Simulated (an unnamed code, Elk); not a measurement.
# TiSe2 (model structure) sheet: optical absorption, part 2 of 2

A sheet has no bulk dielectric constant, so the results for TiSe2 (model structure) are given per area. The structure is a model built here, which may or may not match a known phase. The cell is first relaxed with the unnamed code.

Elk 11.2.3 (patched build); DFT, PBE, all-electron APW+lo, Dirac cores, scalar-relativistic bands, independent-particle optical response without local fields.

So far: The structure; Relaxation.

**3. Ground state**

The self-consistent density comes first; it also tells whether there is a gap, which decides the occupations and the need for a Drude term.

This step: DFT, PBE, all-electron APW+lo, Dirac cores, scalar-relativistic bands, ground state (Elk 11.2.3 (patched build)).

The cell differs from the one that the last finished run ended in (c 29.815 → 18.803 Å).

elk.in

```
tasks
  0
  120

xctype
  20

nempty
  30

lorbcnd
  .true.

rgkmax
  7.0

swidth
  0.0018375

maxscl
  100

epsengy
  1e-05

sppath
  './'

avec
  6.684489819713 0.000000005210 0.000000000000
  -3.342244914368 5.788937992605 0.000000000000
  0.000000000000 0.000000000000 35.532830765546

atoms
  2
  'Se.in'
  2
  0.666666666667 0.333333333333 0.582450213500   0.000 0.000 0.000
  0.333333333333 0.666666666667 0.417549786500   0.000 0.000 0.000
  'Ti.in'
  1
  1.000000000000 1.000000000000 0.500000000000   0.000 0.000 0.000

ngridk
  18 18 1
```

Started as:

```bash
$ OMP_NUM_THREADS=4 elk
```

Numbers of over 12 decimals in the logs are rounded to 6 here.

Log:

```text
┌─────────────────────────┐
│ Elk code version 11.2.3 │
└─────────────────────────┘

All units are atomic (Hartree, Bohr, etc.)

┌─────────────────────────────────────────────────┐
│ Ground-state run starting from atomic densities │
└─────────────────────────────────────────────────┘

Lattice vectors :
   6.684489820      0.5210000000E-08   0.000000000
  -3.342244914       5.788937993       0.000000000
   0.000000000       0.000000000       35.53283077

Reciprocal lattice vectors :
  0.9399648251      0.5426889458      -0.000000000
 -0.8459611668E-09   1.085377890       0.000000000
   0.000000000      -0.000000000      0.1768276034

Unit cell volume      :    1374.981869
Brillouin zone volume :   0.1804025340

Muffin-tin inner radius fraction :   0.1000000000E-01

Nuclei treated as point charges

Species : 1 (Se)
 parameters loaded from : Se.in
 name : selenium
 nuclear charge    :   -34.00000000
 electronic charge :    34.00000000
 atomic mass :    143935.2749
 muffin-tin radius :    2.397664607
 number of radial points in muffin-tin :    993
 inner part over the whole radius :   0.9979028291E-02
 number on inner part of muffin-tin    :    703
 approximate nuclear radius :   0.7785908700E-04
 number of mesh points to nuclear radius :    342
 atomic positions (lattice), magnetic fields (Cartesian) :
  1 :  -0.33333333  0.33333333  0.08245021    0.00000000  0.00000000  0.00000000
  2 :   0.33333333 -0.33333333 -0.08245021    0.00000000  0.00000000  0.00000000

Species : 2 (Ti)
 parameters loaded from : Ti.in
 name : titanium
 nuclear charge    :   -22.00000000
 electronic charge :    22.00000000
 atomic mass :    87256.20317
 muffin-tin radius :    2.397664607
 number of radial points in muffin-tin :    993
 inner part over the whole radius :   0.9988603966E-02
 number on inner part of muffin-tin    :    699
 approximate nuclear radius :   0.6805665174E-04
 number of mesh points to nuclear radius :    325
 atomic positions (lattice), magnetic fields (Cartesian) :
  1 :   0.00000000  0.00000000  0.00000000    0.00000000  0.00000000  0.00000000

Total number of atoms per unit cell :    3
Total muffin-tin volume :    173.2108773
 ratio of muffin-tin to unit cell volume :   0.1259732082

Spin treatment :
 spin-unpolarised

Number of Bravais lattice symmetries :   24
Number of crystal symmetries         :   12
Crystal has inversion symmetry
Real symmetric eigensolver will be used

k-point grid :     18    18     1
k-point offset :    0.000000000       0.000000000       0.000000000
k-point set is reduced with full crystal symmetry group
Total number of k-points :       37

Muffin-tin radius times maximum |G+k| :    7.000000000
 using average radius
Maximum |G+k| for APW functions       :    2.919507583
Maximum (1/2)|G+k|²                   :    4.261762263
Maximum |G| for potential and density :    12.00000000
Constant for pseudocharge density :    7
 order of it for each species :   14  14
 order of it for pair densities of each species (exact exchange by exxq0 0: 14) :   10  10
Radial integration step length :    1

G-vector grid sizes :     27    27   140
Number of G-vectors :    40101

Maximum angular momentum used for
 APW functions            :    8
 outer part of muffin-tin :    6
 inner part of muffin-tin :    2

Total nuclear charge    :   -90.00000000
Total core charge       :    46.00000000
Total valence charge    :    44.00000000
Total excess charge     :    0.000000000
Total electronic charge :    90.00000000

Effective Wigner radius, rₛ :    1.539295327

Number of empty states         :     90
Total number of valence states :    113
Total number of core states    :     46

Conduction state local-orbitals added automatically
Third-order local-orbitals added for an l without core states : F
Total number of local-orbitals :    190

Exchange-correlation functional :     20     0     0
 Perdew-Burke-Ernzerhof, Phys. Rev. Lett. 77, 3865 (1996)
 gradient requirement :    1
 generalised gradient approximation (GGA)

Smearing type :    3
 Fermi-Dirac
Smearing width :   0.1837500000E-02
Effective electronic temperature (K) :    580.2366081

Mixing type :    3
 Broyden mixing, J. Phys. A: Math. Gen. 17, L317 (1984)

Kohn-Sham potential initialised from atomic data

┌──────────────────────────────┐
│ Self-consistent loop started │
└──────────────────────────────┘

┌─────────────────┐
│ Loop number : 1 │
└─────────────────┘

Energies :
 Fermi                       :    -0.136466
 sum of occupied eigenvalues :     -3343.7615143224
 electron kinetic            :      5837.4815224827
 core electron kinetic       :      5353.7856728430
 Coulomb                     :     -11334.273565997
 Coulomb potential           :     -8891.2936669221
 nuclear-nuclear             :      1415.4894890047
 electron-nuclear            :     -16613.256169616
 Hartree                     :      3863.4931146145
 Madelung                    :     -6888.6267325358
 xc potential                :     -289.94936988299
 exchange                    :     -213.84974538699
 correlation                 :     -4.295760
 electron entropic           :    -0.12238584711541E-03
 total energy                :     -5714.9376717715

Density of states at Fermi energy :    9.745756614
 (states/Hartree/unit cell)

Estimated indirect band gap :   0.6174055918E-02
 from k-point 2 to k-point 10
Estimated direct band gap   :   0.3131679392E-01
 at k-point 2

Charges :
 core                        :    46.00000000
 valence                     :    44.00000000
 interstitial                :    4.770631069
 muffin-tins (core leakage)
  species : 1 (Se)
   atom 1                    :    32.61039880     (  0.5942926215E-04)
   atom 2                    :    32.61039880     (  0.5942926215E-04)
  species : 2 (Ti)
   atom 1                    :    20.00857133     ( -0.2203446776E-06)
 total in muffin-tins        :    85.22936893
 total calculated charge     :    89.99842592
 total charge                :    90.00000000
 error                       :   0.1574083068E-02

┌─────────────────┐
│ Loop number : 2 │
└─────────────────┘

Energies :
 Fermi                       :    -0.136087
 sum of occupied eigenvalues :     -3343.7010730591
 electron kinetic            :      5837.4451628673
 core electron kinetic       :      5353.7459243377
 Coulomb                     :     -11334.293606667
 Coulomb potential           :     -8891.2249561539
 nuclear-nuclear             :      1415.4894890047
 electron-nuclear            :     -16613.365594563
 Hartree                     :      3863.5824988910
 Madelung                    :     -6888.6811285899
 xc potential                :     -289.92127977254
 exchange                    :     -213.85326837369
 correlation                 :     -4.295809
 electron entropic           :    -0.12966516092192E-03
 total energy                :     -5714.9976511626

Density of states at Fermi energy :    10.48274979
 (states/Hartree/unit cell)

Estimated indirect band gap :   0.5578274972E-02
 from k-point 2 to k-point 10
Estimated direct band gap   :   0.3059068334E-01
 at k-point 2

Charges :
 core                        :    46.00000000
 valence                     :    44.00000000
 interstitial                :    4.768642840
 muffin-tins (core leakage)
  species : 1 (Se)
   atom 1                    :    32.60484904     (  0.5943855150E-04)
   atom 2                    :    32.60484904     (  0.5943855150E-04)
  species : 2 (Ti)
   atom 1                    :    20.02165908     ( -0.2203457043E-06)
 total in muffin-tins        :    85.23135716
 total calculated charge     :    89.99842655
 total charge                :    90.00000000
 error                       :   0.1573446080E-02

RMS change in Kohn-Sham potential (target) :   0.2239858462     (  0.1000000000E-05)
Absolute change in total energy (target)   :   0.5997939113E-01 (  0.1000000000E-04)

[... 14 loops left out ...]

┌──────────────────┐
│ Loop number : 17 │
└──────────────────┘

Energies :
 Fermi                       :    -0.70538765397030E-01
 sum of occupied eigenvalues :     -3337.1870677549
 electron kinetic            :      5838.6383455447
 core electron kinetic       :      5353.1344924649
 Coulomb                     :     -11334.769216695
 Coulomb potential           :     -8891.9969386918
 nuclear-nuclear             :      1415.4894890047
 electron-nuclear            :     -16613.520634659
 Hartree                     :      3863.2619289592
 Madelung                    :     -6888.7707473489
 xc potential                :     -283.82847460779
 exchange                    :     -213.98242426605
 correlation                 :     -4.294279
 electron entropic           :    -0.26645068496356E-03
 total energy                :     -5714.4078407101

Density of states at Fermi energy :    23.59405739
 (states/Hartree/unit cell)

Estimated indirect band gap :   0.1862168736E-02
 from k-point 9 to k-point 8
Estimated direct band gap   :   0.6033500861E-02
 at k-point 2

Charges :
 core                        :    46.00000000
 valence                     :    44.00000000
 interstitial                :    4.681911611
 muffin-tins (core leakage)
  species : 1 (Se)
   atom 1                    :    32.51709695     (  0.5923411070E-04)
   atom 2                    :    32.51709695     (  0.5923411070E-04)
  species : 2 (Ti)
   atom 1                    :    20.28389449     ( -0.2203630718E-06)
 total in muffin-tins        :    85.31808839
 total calculated charge     :    89.99842968
 total charge                :    90.00000000
 error                       :   0.1570317303E-02

RMS change in Kohn-Sham potential (target) :   0.9161728805E-07 (  0.1000000000E-05)
Absolute change in total energy (target)   :   0.2559157110E-05 (  0.1000000000E-04)

Convergence targets achieved

┌──────────────────┐
│ Loop number : 18 │
└──────────────────┘

Energies :
 Fermi                       :    -0.70538793065896E-01
 sum of occupied eigenvalues :     -3337.1870708330
 electron kinetic            :      5838.6383423232
 core electron kinetic       :      5353.1344898849
 Coulomb                     :     -11334.769215887
 Coulomb potential           :     -8891.9969326311
 nuclear-nuclear             :      1415.4894890047
 electron-nuclear            :     -16613.520639162
 Hartree                     :      3863.2619342702
 Madelung                    :     -6888.7707495714
 xc potential                :     -283.82848052508
 exchange                    :     -213.98242434470
 correlation                 :     -4.294279
 electron entropic           :    -0.26645076831938E-03
 total energy                :     -5714.4078432027

Density of states at Fermi energy :    23.59406548
 (states/Hartree/unit cell)

Estimated indirect band gap :   0.1862168874E-02
 from k-point 9 to k-point 8
Estimated direct band gap   :   0.6033499114E-02
 at k-point 2

Charges :
 core                        :    46.00000000
 valence                     :    44.00000000
 interstitial                :    4.681911509
 muffin-tins (core leakage)
  species : 1 (Se)
   atom 1                    :    32.51709687     (  0.5923411146E-04)
   atom 2                    :    32.51709687     (  0.5923411146E-04)
  species : 2 (Ti)
   atom 1                    :    20.28389475     ( -0.2203627378E-06)
 total in muffin-tins        :    85.31808849
 total calculated charge     :    89.99842968
 total charge                :    90.00000000
 error                       :   0.1570317533E-02

┌──────────────────────────────┐
│ Self-consistent loop stopped │
└──────────────────────────────┘

Wrote STATE.OUT
```

Hardware: 4 threads of Arm Neoverse V1, shared host.

Read-outs, printed or worked out from the files:

| Property | Result |
| --- | --- |
| total energy | -5714 Ha |
| Fermi energy | -1.919 eV |
| DOS at the Fermi level | 0.8671 states/eV/cell |

There are states at the Fermi level within the smearing, so the occupations stay smeared and the carriers get a Drude term.

**4. Independent particles**

The spectrum is a sum over vertical transitions between filled and empty bands at the fixed density, so many empty bands are needed.

This step: DFT, PBE, all-electron APW+lo, Dirac cores, scalar-relativistic bands, independent-particle optical response without local fields (Elk 11.2.3 (patched build)).

elk.in: that of step 3 with these lines changed.

```diff
@@ -1,4 +1,10 @@
 tasks
-  0
-  120
+  121
+
+optcomp
+  1 1
+  3 3
+
+intraband
+  .true.
 
@@ -17,9 +23,7 @@
 swidth
-  0.0018375
+  0.0073499
 
-maxscl
-  100
-
-epsengy
-  1e-05
+wplot
+  400 100 0
+  0.0 0.55124
```

Started as:

```bash
$ OMP_NUM_THREADS=4 elk
```

Log:

```text
┌─────────────────────────────────┐
│ Elk code version 11.2.3 started │
└─────────────────────────────────┘

Info(readinput): the functional depends on the density's gradient
 muffin-tin radial points multiplied by    2.00000
 (not where nrmtscf is given)

┌────────────────────┐
│ Current task : 121 │
└────────────────────┘
Info(checkmt): changed muffin-tin radius of species 1 (Se) from   2.4000 to   2.3977
Info(checkmt): changed muffin-tin radius of species 2 (Ti) from   2.4000 to   2.3977

Info(findsymcrys): atomic basis shift (lattice) :
   0.000000000       0.000000000      0.5000000000
See GEOMETRY.OUT for new atomic positions

Info(dielectric):
 dielectric tensor written to EPSILON_ij.OUT
 optical conductivity written to SIGMA_ij.OUT
 plasma frequency written to PLASMA_ij.OUT
 for components
  i = 1, j = 1
  i = 3, j = 3

┌──────────────────┐
│ Elk code stopped │
└──────────────────┘
```

This step gave:

```
strongest absorbance peak : 9.539 eV
peak absorbance           : 13.12 %
```

Table of absorbance of the free sheet, E ∥ x by photon energy; read off at these points:

| photon energy (eV) | absorbance of the free sheet, E ∥ x (%) |
| --- | --- |
| 0.50 | 3.51 |
| 1.00 | 7.99 |
| 1.16 | 9.72 |
| 1.50 | 8.37 |
| 2.00 | 4.36 |
| 2.50 | 5.73 |
| 3.00 | 6.75 |
| 3.50 | 12.0 |
| 3.64 | 12.9 |
| 4.00 | 11.5 |
| 4.50 | 11.4 |
| 5.00 | 9.43 |
| 5.50 | 7.27 |
| 6.00 | 5.00 |
| 6.50 | 4.04 |
| 7.00 | 5.08 |
| 7.50 | 7.45 |
| 8.00 | 8.62 |
| 8.50 | 9.89 |
| 9.00 | 11.4 |
| 9.50 | 13.1 |
| 10.00 | 12.7 |
| 10.50 | 10.5 |
| 11.00 | 9.77 |
| 11.50 | 9.09 |
| 12.00 | 8.87 |
| 12.50 | 7.66 |
| 13.00 | 6.68 |
| 13.50 | 6.88 |
| 14.00 | 6.07 |
| 14.50 | 5.41 |

The Im polarisability per area, E ∥ x has structure finer than the step of the table below, so its rows give means over 0.5 eV, whole bins alone (the curve runs from 0.3 to 15.0 eV). Peaks (eV: height): 1.12: 14.9, 3.60: 6.49.

Im polarisability per area, E ∥ x against photon energy; means over each step:

| photon energy (eV) | Im polarisability per area, E ∥ x (Å) |
| --- | --- |
| 1.0 | 13.1 |
| 1.5 | 9.09 |
| 2.0 | 3.80 |
| 2.5 | 3.77 |
| 3.0 | 3.97 |
| 3.5 | 5.89 |
| 4.0 | 5.26 |
| 4.5 | 4.42 |
| 5.0 | 3.33 |
| 5.5 | 2.26 |
| 6.0 | 1.42 |
| 6.5 | 1.06 |
| 7.0 | 1.22 |
| 7.5 | 1.64 |
| 8.0 | 1.82 |
| 8.5 | 2.03 |
| 9.0 | 2.25 |
| 9.5 | 2.45 |
| 10.0 | 2.29 |
| 10.5 | 1.80 |
| 11.0 | 1.56 |
| 11.5 | 1.39 |
| 12.0 | 1.27 |
| 12.5 | 1.05 |
| 13.0 | 0.886 |
| 13.5 | 0.855 |
| 14.0 | 0.730 |
| 14.5 | 0.615 |

The Re polarisability per area, E ∥ x by photon energy:

| photon energy (eV) | Re polarisability per area, E ∥ x (Å) |
| --- | --- |
| 0.5 | -4.12 |
| 1.0 | 5.48 |
| 1.5 | -2.77 |
| 2.0 | -0.0635 |
| 2.5 | 1.63 |
| 3.0 | 2.37 |
| 3.5 | 2.14 |
| 4.0 | -0.365 |
| 4.5 | -0.928 |
| 5.0 | -1.72 |
| 5.5 | -1.70 |
| 6.0 | -1.07 |
| 6.5 | -0.474 |
| 7.0 | 0.302 |
| 7.5 | 0.302 |
| 8.0 | 0.346 |
| 8.5 | 0.253 |
| 9.0 | 0.0681 |
| 9.5 | -0.310 |
| 10.0 | -0.827 |
| 10.5 | -1.14 |
| 11.0 | -0.992 |
| 11.5 | -1.06 |
| 12.0 | -1.09 |
| 12.5 | -1.12 |
| 13.0 | -1.04 |
| 13.5 | -0.954 |
| 14.0 | -1.05 |
| 14.5 | -0.966 |

**5. Results**

| Property | Result |
| --- | --- |
| strongest absorbance peak | 9.54 eV |
| peak absorbance | 13.1 % |

In words: At this level (PBE, independent particles) the TiSe2 sheet is metallic or nearly so and absorbs 4.8 % of green light at normal incidence. In the base run the highest peak of the absorbance, the carriers’ rise at the lowest energies apart, is 13.1 % of normally incident light, at 9.54 eV (E ∥ x, up to 15 eV). The carriers' damping of 0.2 eV is typed, not computed; it shapes the response at the lowest energies. The run has no spin polarisation; magnetic order or correlation, untested here, could change the spectrum. The sum runs over mesh points, so small or evenly spaced maxima can still be ripples of the mesh. In the base run the cell is 18.8 Å high, and the in-plane polarisability is (ε − 1) times that height over 4π; a run in another cell uses its own height. Besides steps told in other documents, this task had 1 step that ran out of time; those not told in a step above aren't shown.

[Machine, clock and banner lines and Python warnings are left out of the logs.]

[Logs are printed without paths, hosts, clocks, repeated set-up lines and the standing remarks that a program may print on its own settings, such as how far it seeks lower states.]

[Hosts, paths, dates, database ids (printed as entryN), source tags and the programs' standing remarks are cut or masked in the printed files.]
